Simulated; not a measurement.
# Charge state +1 of Au_Zn in ZnS (F-43m)

How does the lattice of ZnS (F-43m) respond to Au_Zn at charge +1, and which states lie at the filling edge? The model is a cell of 54 host atoms with 1 Zn taken out and 1 Au put in.

Program: an electronic-structure code. Level of theory: plane-wave PAW DFT, r2SCAN; relaxation and single points of a defect supercell at fixed charge in a uniform background. Results are calculated unless marked as measured.

### Step 1. The structure

The cell holds 54 atoms: 26 Zn, 27 S and 1 Au. Its edges and angles: a = 11.435 Å, b = 11.435 Å, c = 11.435 Å, α = 60.0°, β = 60.0°, γ = 60.0°. It derives from ZnS (space group F-43m). Nearest the centre at fractional (0.667, 0.333, 0.667): Au47 at 0.00 Å, S22 at 2.33 Å, S40 at 2.33 Å, S24 at 2.33 Å, S28 at 2.33 Å, Zn43 at 3.81 Å, Zn35 at 3.81 Å, Zn11 at 3.81 Å. The cell carries charge +1.

Coordinates:

```xyz
54
Lattice="0.0000 8.0855 8.0855 8.0855 0.0000 8.0855 8.0855 8.0855 0.0000" Properties=species:S:1:pos:R:3 pbc="T T T"
Zn    0.0000    0.0000    0.0000
S     4.0427    4.0427    4.0427
Zn    2.6952    2.6952    0.0000
S     6.7379    6.7379    4.0427
Zn    5.3903    5.3903    0.0000
S     9.4331    9.4331    4.0427
Zn    2.6952    0.0000    2.6952
S     6.7379    4.0427    6.7379
Zn    5.3903    2.6952    2.6952
S     9.4331    6.7379    6.7379
Zn    8.0855    5.3903    2.6952
S    12.1282    9.4331    6.7379
Zn    5.3903    0.0000    5.3903
S     9.4331    4.0427    9.4331
Zn    8.0855    2.6952    5.3903
S    12.1282    6.7379    9.4331
Zn   10.7806    5.3903    5.3903
S    14.8234    9.4331    9.4331
Zn    0.0000    2.6952    2.6952
S     4.0427    6.7379    6.7379
Zn    2.6952    5.3903    2.6952
S     6.7379    9.4331    6.7379
Zn    5.3903    8.0855    2.6952
S     9.4331   12.1282    6.7379
Zn    2.6952    2.6952    5.3903
S     6.7379    6.7379    9.4331
Zn    5.3903    5.3903    5.3903
S     9.4331    9.4331    9.4331
Zn    8.0855    8.0855    5.3903
S    12.1282   12.1282    9.4331
Zn    5.3903    2.6952    8.0855
S     9.4331    6.7379   12.1282
Zn    8.0855    5.3903    8.0855
S    12.1282    9.4331   12.1282
Zn   10.7806    8.0855    8.0855
S    14.8234   12.1282   12.1282
Zn    0.0000    5.3903    5.3903
S     4.0427    9.4331    9.4331
Zn    2.6952    8.0855    5.3903
S     6.7379   12.1282    9.4331
Zn    5.3903   10.7806    5.3903
S     9.4331   14.8234    9.4331
Zn    2.6952    5.3903    8.0855
S     6.7379    9.4331   12.1282
Zn    5.3903    8.0855    8.0855
S     9.4331   12.1282   12.1282
Au    8.0855   10.7806    8.0855
S    12.1282   14.8234   12.1282
Zn    5.3903    5.3903   10.7806
S     9.4331    9.4331   14.8234
Zn    8.0855    8.0855   10.7806
S    12.1282   12.1282   14.8234
Zn   10.7806   10.7806   10.7806
S    14.8234   14.8234   14.8234
```

The host's dielectric constants go in as inputs: 6.09 for the electrons alone, 9.21 with the ions, computed on the host (DFPT, PBEsol, on the r2SCAN cell), and a cell off the functional's own equilibrium shifts the ionic part.

The cell's shortest repeat is 11.4 Å.

Spin is on, and the cell's moment is fixed at 2 μB.

### Step 2. Relaxing the atoms, r2SCAN

Each atom starts 0.05 Å or so off its site in a random direction: a symmetric start keeps its symmetry, and would miss off-centre moves and Jahn–Teller distortions. Forces are taken at one point at (¼, ¼, ¼). The cell holds 1 electron fewer than the neutral one, with a uniform background that keeps it neutral on the whole. The moment is locked at 2 μB to get this spin state; other moments, where tried, are runs of their own.

qp1_M2.relax/input.yaml reads:

```yaml
crystal:
  lattice:
    - [0.0, 2.69516123, 2.69516123]
    - [2.69516123, 0.0, 2.69516123]
    - [2.69516123, 2.69516123, 0.0]
  atoms:
    - { symbol: Zn, position: [0.0, 0.0, 0.0] }
    - { symbol: S, position: [0.75, 0.75, 0.75] }
  supercell: [3, 3, 3]
  defects: [{ substitution: { at: 46, symbol: Au } }]
total_charge: 1
basis:
  ecutwfc: 500
  xc_grid: 2
hamiltonian:
  xc: r2scan
  pseudopotentials: { kind: paw, paw: { folder: soft_1 } }
kpoints:
  mp_grid: { grid: [1, 1, 1], shift: [0.25, 0.25, 0.25] }
magnetization:
  spin_polarized: true
  initial_magnetization: 2
  spin_locking: { lock_magnetization: hard }
scf:
  occupations: { method: fixed }
  max_iter: 60
output:
  forces: true
  charged_corrections: { epsilon: 6.09, static_epsilon: 9.21 }
relax:
  f_tol: 0.02
  max_steps: 80
  random_displacement: { amplitude: 0.05, seed: 2531 }
checkpoint:
  write: "../qp1_M2.relax.run"
  compress: false
  write_wavefunctions: true
  write_every: 100000
```

Launch:

```sh
$ dft run input.yaml --threads 4 --pin off --max-ram 15073MiB --backend cpu --events-out ev --progress --plain --runs-dir out
```

Numbers of over 12 decimals in the logs are rounded to 6 here.

The log of the run:

```text
[... repeated set-up lines and file paths are left out, and long positions are rounded to six places ...]
Warning: This run holds its total moment fixed (magnetization.spin_locking.lock_magnetization: hard) and mixes its density by anderson or broyden (scf.mixing.algorithm, typed or taken by auto). [...]
Engine: dft, aarch64-unknown-linux-gnu
Pseudopotentials: kind: paw
Pseudopotential: Zn, paw, valence charge 12, recommended cutoff 500 eV (meta_gga), soft_1/Zn.paw
Pseudopotential: S, paw, valence charge 6, recommended cutoff 500 eV (meta_gga), soft_1/S.paw
Pseudopotential: Au, paw, valence charge 19, recommended cutoff 500 eV (meta_gga), soft_1/Au.paw
Functional definition: r2SCAN
  parameter k0 = 0.174
  parameter k1 = 0.065
  parameter a1 = 4.9479
  exchange = r2scan_x(k0 = k0, k1 = k1, a1 = a1)
  correlation = r2scan_c
Crystal: 54 atoms, lattice volume = 1057.178 Å³
Basis set: ecut = 500 eV, 26813 PW (Γ), exchange–correlation on 180×180×180 points (8 copies of the dense FFT grid, shifted against one another)
Bands: 301, of which v1, the nominal top of the filled ones, is band 246 counted from 1 (245 counted from 0)
Symmetry: 1 space group operations
k-points: 1
Non-local potential: Zn, projectors of the file, l = 0: 2, l = 1: 2, l = 2: 3, l = 3: 1
Non-local potential: S, projectors of the file, l = 0: 2, l = 1: 2, l = 2: 1
Non-local potential: Au, projectors of the file, l = 0: 3, l = 1: 2, l = 2: 2, l = 3: 1
PAW form: soft (Blöchl's): semilocal exchange-correlation on the pseudo side does not see the compensation charge
PAW frozen core: Zn, regenerated for the run's functional (the file was generated under x = pbe(κ = 0.804, μ = 0.219515), c = pbe(β = 0.066725))
PAW frozen core: S, regenerated for the run's functional (the file was generated under x = pbe(κ = 0.804, μ = 0.219515), c = pbe(β = 0.066725))
PAW frozen core: Au, regenerated for the run's functional (the file was generated under x = pbe(κ = 0.804, μ = 0.219515), c = pbe(β = 0.066725))
PAW one-centre angular grid: Zn, 590 points (default); XC on 160 Gauss nodes
PAW one-centre angular grid: S, 302 points (default); XC on 160 Gauss nodes
PAW one-centre angular grid: Au, 590 points (default); XC on 160 Gauss nodes
Initial density: superposition of atomic densities (chi_scale 0.1, normalization cell, long waves kept (reshape's long-wave potential 0.38 eV rms))
Starting moments: Σ|m| = 2 μB on 54 of 54 sites
Initial wavefunctions: pseudopotential atomic-orbital guess
Functional: x = r2scan, c = r2scan; τ floored in thin density (d = 2e-4 eV/Å³)
SCF iter   1: F=—  HF=-124163.776616 eV  |F-HF|=—  |Δ(HF+E_count)|=         —  Δρ=5.46e-2 (↑5.00e-2 ↓5.46e-2)  dr2=2.77e2  dr2_τ=1.64e0  dr2_m=9.63e-2  M=2.000 μB ∫|m|=2.003 μB  β_m=1.20  ethr=3.10e-3  ⟨swp⟩=5.0  Hψ=2242  notcnv=0  defer=84
preconditioner: auto → Resta (q_TF=auto, 2.402 Å⁻¹)  ε∞=5.3  [insulator: Δε(μ)=0.059 eV  Ē_g=12.137 eV  n_scr=258 (ndim 8)  ℏωp=25.1 eV  f_vac=0.000  ε∞_Penn≈5.3]
spin=Collinear: Resta preconditioning applied to the charge; magnetization (m = ρ↑ − ρ↓) channel mixes plain (no charge-response kernel on spin).
SCF iter   2: F=—  HF=-124142.804415 eV  |F-HF|=—  |Δ(HF+E_count)|=    2.10e1  Δρ=1.99e-2 (↑1.99e-2 ↓1.88e-2)  dr2=1.12e1  dr2_τ=1.77e0  dr2_m=1.48e-1  M=2.000 μB ∫|m|=2.088 μB  β_m=1.20  ethr=3.10e-3  ⟨swp⟩=3.5  Hψ=1335  notcnv=0  defer=106  κ⁻¹=1.0e0(r=1)
SCF iter   3: F=—  HF=-124142.529061 eV  |F-HF|=—  |Δ(HF+E_count)|=   2.75e-1  Δρ=1.25e-2 (↑1.25e-2 ↓1.22e-2)  dr2=5.00e0  dr2_τ=1.49e-2  dr2_m=1.02e-2  M=2.000 μB ∫|m|=2.184 μB  β_m=1.20  ethr=2.27e-3  ⟨swp⟩=2.0  Hψ=1157  notcnv=0  defer=105  κ⁻¹=8.9e-3(r=2)
SCF iter   4: F=—  HF=-124142.167033 eV  |F-HF|=—  |Δ(HF+E_count)|=   3.62e-1  Δρ=5.74e-3 (↑5.71e-3 ↓5.74e-3)  dr2=1.40e0  dr2_τ=5.58e-3  dr2_m=2.27e-3  M=2.000 μB ∫|m|=2.283 μB  β_m=1.20  ethr=1.02e-3  ⟨swp⟩=3.0  Hψ=1173  notcnv=0  defer=103  κ⁻¹=2.3e-3(r=3)
SCF iter   5: F=—  HF=-124142.200560 eV  |F-HF|=—  |Δ(HF+E_count)|=   3.35e-2  Δρ=2.90e-3 (↑2.90e-3 ↓2.68e-3)  dr2=2.99e-1  dr2_τ=1.89e-3  dr2_m=6.19e-3  M=2.000 μB ∫|m|=2.264 μB  β_m=1.20  ethr=2.85e-4  ⟨swp⟩=3.0  Hψ=1003  notcnv=0  defer=106  κ⁻¹=1.4e-4(r=4)
SCF iter   6: F=—  HF=-124142.290591 eV  |F-HF|=—  |Δ(HF+E_count)|=   9.00e-2  Δρ=1.77e-3 (↑1.77e-3 ↓1.53e-3)  dr2=1.95e-1  dr2_τ=1.21e-3  dr2_m=1.74e-3  M=2.000 μB ∫|m|=2.206 μB  β_m=1.20  ethr=6.07e-5  ⟨swp⟩=3.0  Hψ=1159  notcnv=0  defer=106  κ⁻¹=5.1e-5(r=5)
SCF iter   7: F=—  HF=-124142.278906 eV  |F-HF|=—  |Δ(HF+E_count)|=   1.17e-2  Δρ=1.30e-3 (↑1.30e-3 ↓6.42e-4)  dr2=4.14e-2  dr2_τ=9.11e-4  dr2_m=4.45e-3  M=2.000 μB ∫|m|=2.218 μB  β_m=1.20  ethr=3.97e-5  ⟨swp⟩=3.0  Hψ=643  notcnv=0  defer=106  κ⁻¹=4.9e-5(r=6)
SCF iter   8: F=—  HF=-124142.287665 eV  |F-HF|=—  |Δ(HF+E_count)|=   8.76e-3  Δρ=5.52e-4 (↑5.52e-4 ↓5.25e-4)  dr2=7.79e-3  dr2_τ=1.78e-4  dr2_m=8.88e-4  M=2.000 μB ∫|m|=2.229 μB  β_m=1.20  ethr=8.42e-6  ⟨swp⟩=2.5  Hψ=1004  notcnv=0  defer=106  κ⁻¹=8.7e-6(r=7)
SCF iter   9: F=—  HF=-124142.289945 eV  |F-HF|=—  |Δ(HF+E_count)|=   2.28e-3  Δρ=4.21e-4 (↑4.21e-4 ↓3.21e-4)  dr2=5.14e-3  dr2_τ=5.15e-5  dr2_m=2.13e-4  M=2.000 μB ∫|m|=2.228 μB  β_m=1.20  ethr=1.58e-6  ⟨swp⟩=2.0  Hψ=1097  notcnv=0  defer=106  κ⁻¹=2.1e-6(r=8)
SCF iter  10: F=—  HF=-124142.290662 eV  |F-HF|=—  |Δ(HF+E_count)|=   7.17e-4  Δρ=1.09e-4 (↑1.09e-4 ↓1.06e-4)  dr2=2.98e-4  dr2_τ=2.53e-6  dr2_m=9.20e-6  M=2.000 μB ∫|m|=2.234 μB  β_m=1.20  ethr=1.04e-6  ⟨swp⟩=2.0  Hψ=1002  notcnv=0  defer=106  κ⁻¹=2.6e-5(r=8)
SCF iter  11: F=—  HF=-124142.290982 eV  |F-HF|=—  |Δ(HF+E_count)|=   3.20e-4  Δρ=8.71e-5 (↑8.42e-5 ↓8.71e-5)  dr2=2.11e-4  dr2_τ=7.63e-7  dr2_m=5.10e-7  M=2.000 μB ∫|m|=2.234 μB  β_m=1.20  ethr=6.05e-8  ⟨swp⟩=2.0  Hψ=993  notcnv=0  defer=106  κ⁻¹=7.3e-6(r=8)
SCF iter  12: F=—  HF=-124142.291178 eV  |F-HF|=—  |Δ(HF+E_count)|=   1.96e-4  Δρ=4.39e-5 (↑4.39e-5 ↓4.12e-5)  dr2=6.46e-5  dr2_τ=3.37e-7  dr2_m=9.73e-7  M=2.000 μB ∫|m|=2.234 μB  β_m=1.20  ethr=4.29e-8  ⟨swp⟩=2.0  Hψ=832  notcnv=0  defer=106  κ⁻¹=1.2e-5(r=8)
SCF iter  13: F=—  HF=-124142.291208 eV  |F-HF|=—  |Δ(HF+E_count)|=   3.01e-5  Δρ=1.50e-5 (↑1.45e-5 ↓1.50e-5)  dr2=7.91e-6  dr2_τ=3.62e-8  dr2_m=2.53e-7  M=2.000 μB ∫|m|=2.234 μB  β_m=1.20  ethr=2.03e-9  ⟨swp⟩=3.0  Hψ=2331  notcnv=0  κ⁻¹=1.0e-5(r=8)
SCF iter  14: F=—  HF=-124142.291209 eV  |F-HF|=—  |Δ(HF+E_count)|=   1.23e-6  Δρ=1.05e-5 (↑9.96e-6 ↓1.05e-5)  dr2=2.69e-6  dr2_τ=1.63e-8  dr2_m=6.01e-8  M=2.000 μB ∫|m|=2.234 μB  β_m=1.20  ethr=1.61e-9  ⟨swp⟩=3.5  Hψ=1587  notcnv=0  κ⁻¹=1.4e-5(r=8)
[...]
SCF iter   5: F=—  HF=-124143.130806 eV  |F-HF|=—  |Δ(HF+E_count)|=   7.56e-4  Δρ=1.55e-5 (↑1.55e-5 ↓1.38e-5)  dr2=5.91e-6  dr2_τ=4.93e-8  dr2_m=1.36e-7  M=2.000 μB ∫|m|=2.257 μB  β_m=1.20  ethr=6.26e-9  ⟨swp⟩=2.0  Hψ=993  notcnv=0  defer=101  κ⁻¹=6.1e-4(r=4)
SCF iter   6: F=—  HF=-124143.130808 eV  |F-HF|=—  |Δ(HF+E_count)|=   1.78e-6  Δρ=7.51e-6 (↑7.19e-6 ↓7.51e-6)  dr2=2.07e-6  dr2_τ=1.39e-8  dr2_m=2.19e-8  M=2.000 μB ∫|m|=2.257 μB  β_m=1.20  ethr=1.20e-9  ⟨swp⟩=2.0  Hψ=993  notcnv=0  defer=101  κ⁻¹=2.0e-4(r=5)
SCF iter   7: F=—  HF=-124143.130808 eV  |F-HF|=—  |Δ(HF+E_count)|=   4.89e-7  Δρ=4.15e-6 (↑4.15e-6 ↓3.75e-6)  dr2=7.25e-7  dr2_τ=4.24e-9  dr2_m=5.69e-9  M=2.000 μB ∫|m|=2.257 μB  β_m=1.20  ethr=4.22e-10  ⟨swp⟩=2.0  Hψ=991  notcnv=0  defer=101  κ⁻¹=5.0e-5(r=6)
SCF iter   8: F=—  HF=-124143.130808 eV  |F-HF|=—  |Δ(HF+E_count)|=   1.69e-7  Δρ=1.74e-6 (↑1.72e-6 ↓1.74e-6)  dr2=1.20e-7  dr2_τ=1.90e-9  dr2_m=5.03e-9  M=2.000 μB ∫|m|=2.257 μB  β_m=1.20  ethr=1.47e-10  ⟨swp⟩=2.0  Hψ=993  notcnv=0  defer=101  κ⁻¹=1.7e-5(r=7)
SCF iter   9: F=—  HF=-124143.130808 eV  |F-HF|=—  |Δ(HF+E_count)|=   3.65e-8  Δρ=1.27e-6 (↑1.27e-6 ↓1.21e-6)  dr2=5.21e-8  dr2_τ=4.40e-10  dr2_m=7.60e-10  M=2.000 μB ∫|m|=2.257 μB  β_m=1.20  ethr=2.03e-11  ⟨swp⟩=4.0  Hψ=1617  notcnv=0  κ⁻¹=2.7e-6(r=8)
SCF iter  10: F=-124143.130808 eV  HF=-124143.130808 eV  |F-HF|=3.55e-9  |Δ(HF+E_count)|=   1.53e-8  Δρ=7.13e-7 (↑6.43e-7 ↓7.13e-7)  dr2=1.48e-8  dr2_τ=1.62e-10  dr2_m=2.52e-10  M=2.000 μB ∫|m|=2.257 μB  ethr=1.06e-11  ⟨swp⟩=3.5  Hψ=1677  notcnv=0
SCF 7 converged in 10 iterations: F = -124143.130808 eV  dr2 = 1.48e-8
relax step   7: F+E_penalty+E_count = -124143.13080830 eV  Δ(F+E_penalty+E_count) = -7.764e-4 eV  max|allowed force component| = 8.976e-3 eV/Å  Δτ_max = 0.0099 Å  (10 SCF iters, accepted)
NSCF: frozen V_eff on 1 k-points
the band table was solved once a step of the walk had ended and its energy, with any forces and stress, was formed, with the checks that follow a solve (2651 applications of the Hamiltonian). They found nothing against the state; [...]
iter 1 solved again at ethr=2.96e-12 eV; its pass at ethr=3.10e-3 eV (dr2=1.46e-8 eV) is discarded
SCF iter   1: F=—  HF=-124143.130808 eV  |F-HF|=—  |Δ(HF+E_count)|=         —  Δρ=7.12e-7 (↑6.42e-7 ↓7.12e-7)  dr2=1.48e-8  dr2_τ=1.62e-10  dr2_m=2.50e-10  M=2.000 μB ∫|m|=2.257 μB  β_m=1.20  ethr=2.96e-12  ⟨swp⟩=2.5  Hψ=2144  notcnv=0
SCF iter   2: F=-124143.130808 eV  HF=-124143.130808 eV  |F-HF|=2.94e-9  |Δ(HF+E_count)|=   3.23e-9  Δρ=4.93e-7 (↑4.90e-7 ↓4.93e-7)  dr2=8.24e-9  dr2_τ=5.64e-11  dr2_m=1.54e-11  M=2.000 μB ∫|m|=2.257 μB  ethr=2.96e-12  ⟨swp⟩=3.0  Hψ=1121  notcnv=0
SCF 8 converged in 2 iterations: F = -124143.130808 eV  dr2 = 8.24e-9
NSCF: frozen V_eff on 1 k-points
the band table was solved once a step of the walk had ended and its energy, with any forces and stress, was formed, with the checks that follow a solve (1849 applications of the Hamiltonian). They found nothing against the state; [...]
SCF converged after 2 iterations
Stability not checked: this state was not tested for a lower state beside it, because the mixer in use, unlike msr1, does not test its closes by its own steps (another_mixer; see scf.mixing.algorithm and scf.lower_state_search)
Magnetization: 2.0000 μB (247.0000 up, 245.0000 down)
Absolute magnetization: 2.2648 μB (∫|ρ↑−ρ↓|, with the PAW one-centre terms)
Spin contamination: 0.0071 ħ² per cell (⟨S²⟩ above its minimum at these occupations)
Per-site moments (μB) at R_I (Å): [(0.00072606, 0.961019), (0.059093, 0.962907), (0.00076679, 0.957951), [... 51 left out ...]
Free energy (F): -124143.130808 eV
Harris-Foulkes:  -124143.130808 eV  (|F-HF|=2.94e-9)
Internal energy: -124143.130808 eV  (E = F + TS)
E sigma→0 (E₀):  -124143.130808 eV
Fermi energy:    5.802846 (↑ 5.802846, ↓ 5.668197) eV
--- Per-component energies (eV) ---
  E_band       = -452.327376
  E_kinetic    = 7226.001618
  E_local      = -61952.245672  (includes V_loc(G=0)·N_el)
  E_nonlocal   = 22506.378124
  E_hartree    = 23804.202170
  E_xc         = -4283.265947
  E_vxc        = -4019.997722  (∫ρ·V_xc dr)
  E_paw        = -76236.029555  (= ΣΔE_a)
  E_vpaw       = -12022.030453  (= ΣTr[D̂ρ^β])
  E_aug_tail   = 0.001906  (compensation charges beyond the density's cutoff)
  E_vtau       = 201.162102  (kinetic-family band-sum trace: ∫τ·v_τ [+ j·A + Jᵃ·Aᵃ] dr)
  E_ewald      = -35200.285264
  E_core_change = -7.888188  (= ΣΔE_core)
  E_smearing   = -0.000000  (= −TS)
  E_closure    = 0.000000  (closes the sum)
  E_deformation_potential = 12.098996  (in the stress; not in F)
  Σ components = -124143.130808   (vs F -124143.130808, Δ=0.00e0)
--- Forces (eV/Å), atoms counted from 1 ---
  atom   1  Zn    -0.00101724    -0.00075759    -0.00127494
  atom   2  S     -0.00033625     0.00082259    -0.00047003
  [... 8 atoms left out ...]
  atom  11  Zn     0.00152229     0.00326143     0.00511941
  [... 10 atoms left out ...]
  atom  22  S     -0.00580275     0.00048456    -0.00741064
  [... 1 atom left out ...]
  atom  24  S     -0.00539808     0.00007571    -0.00090309
  atom  25  Zn     0.00278589    -0.00450619    -0.00123051
  [... 2 atoms left out ...]
  atom  28  S      0.00026990    -0.00472567     0.00194635
  [... 6 atoms left out ...]
  atom  35  Zn     0.00040155    -0.00100872    -0.00154533
  [... 4 atoms left out ...]
  atom  40  S     -0.00304194     0.00022283    -0.00509507
  [... 2 atoms left out ...]
  atom  43  Zn     0.00589271     0.00319845     0.00027334
  [... 3 atoms left out ...]
  atom  47  Au     0.00607844     0.00797181     0.00343458
  [... 5 atoms left out ...]
  atom  53  Zn    -0.00492447    -0.00044630    -0.00154303
  [... 1 atom left out ...]
  max |Σ_I F_I| component: 1.23e-3 eV/Å
--- Charged-cell corrections in eV (Makov–Payne, q = +1.000 e, ε = 9.210) ---
  F (periodic)     = -124143.130808  (uncorrected; the corrections below are reported, never added to it)
  E_corr1          = +0.221642  (monopole, q²α_M/2εL)
  F Makov-Payne    = -124142.909166  (F + E_corr1; no measured alignment; for a localised charge, not one spread in a band: unchecked)
  no potential alignment in this run, which stands beside a crystal: run the host's input off dft write-host-input, and read the two finished runs by dft place-levels (neither reads a slab, a wire or a sheet, whose cell leaves a vacuum)
--- Band table (eV) ---
  k-point 0 ↑: bands = ["-101.5484", "-52.3924", "-52.3905", "-52.2467", [... 293 left out ...] "12.9059", "13.1140", "13.1145", "13.2119"]
  k-point 0 ↓: bands = ["-101.2656", "-52.0140", "-52.0136", "-51.9816", [... 293 left out ...] "12.9233", "13.1285", "13.1290", "13.2370"]
--- Relaxed structure (7 steps of the walk, 7 accepted, 0 SCFs on fresh bases) ---
  F+E_penalty+E_count = -124143.13080830 eV   max|allowed force component| = 8.976e-3 eV/Å
  atoms:
    - { symbol: Zn, position: [0.000896, 6.849506407600114e-6, 0.000627] }
    - { symbol: S, position: [0.250191, 0.249397, 0.250023] }
    [... 8 atoms left out ...]
    - { symbol: Zn, position: [0.000690, 0.335242, 0.668943] }
    [... 10 atoms left out ...]
    - { symbol: S, position: [0.577053, 0.242583, 0.576961] }
    [... 1 atom left out ...]
    - { symbol: S, position: [0.583181, 0.249229, 0.924237] }
    - { symbol: Zn, position: [0.331427, 0.334370, -0.000495] }
    [... 2 atoms left out ...]
    - { symbol: S, position: [0.583531, 0.590485, 0.583193] }
    [... 6 atoms left out ...]
    - { symbol: Zn, position: [0.331711, 0.665565, 0.668254] }
    [... 4 atoms left out ...]
    - { symbol: S, position: [0.924529, 0.249287, 0.582950] }
    [... 2 atoms left out ...]
    - { symbol: Zn, position: [0.669205, 0.335181, 0.000400] }
    [... 3 atoms left out ...]
    - { symbol: Au, position: [0.662332, 0.328535, 0.661910] }
    [... 5 atoms left out ...]
    - { symbol: Zn, position: [0.669400, 0.666785, 0.669237] }
    [... 1 atom left out ...]
```

It took 9.3 min on 4 threads of Arm Neoverse V1, shared host; peak memory 5 GiB.

Step by step:

```csv
step,energy less that of the first step (eV),largest force component (eV/Å)
1,0.0000,1.5904
2,-0.6782,0.4968
3,-0.8009,0.3110
4,-0.8348,0.0935
5,-0.8387,0.0402
6,-0.8388,0.0368
7,-0.8396,0.0090
```

The atoms that moved most (Å, from the sites as typed, ahead of the random displacement, the mean shift of all atoms taken out):

```csv
atom,dx,dy,dz,length
S22,-0.109,-0.106,-0.110,0.188
Au47,-0.075,-0.077,-0.073,0.130
S28,0.059,-0.004,0.060,0.084
S40,-0.006,0.056,0.058,0.081
S24,0.057,0.056,-0.007,0.081
Zn41,-0.045,0.010,-0.045,0.064
Zn29,0.008,-0.041,-0.043,0.060
Zn45,-0.042,-0.040,0.006,0.058
```

The largest force component ends at 0.0090 eV/Å, within the tolerance of 0.02 eV/Å. The energy fell by 0.84 eV, counted from the randomly displaced start.

Neighbours of Au47 at the end:

```csv
atom,distance (Å)
S22,2.392
S28,2.452
S40,2.453
S24,2.455
Zn45,3.763
Zn29,3.765
Zn41,3.772
Zn35,3.819
Zn51,3.820
Zn9,3.821
Zn25,3.824
Zn5,3.824
Zn37,3.825
```

(Continued in part 2 of 2.)

[Logs are printed without paths, hosts, clocks, repeated set-up lines and the standing remarks that a program may print on its own settings, such as how far it seeks lower states.]

[Hosts, paths, dates, database ids (printed as entryN), source tags and the programs' standing remarks are cut or masked in the printed files.]

[A defect's name tells the site on which it was built; relaxed atoms can leave that site.]

[For some hosts the program warned that the k-mesh of the response run may be too coarse for force constants and the static dielectric constant; such warnings are not shown here.]
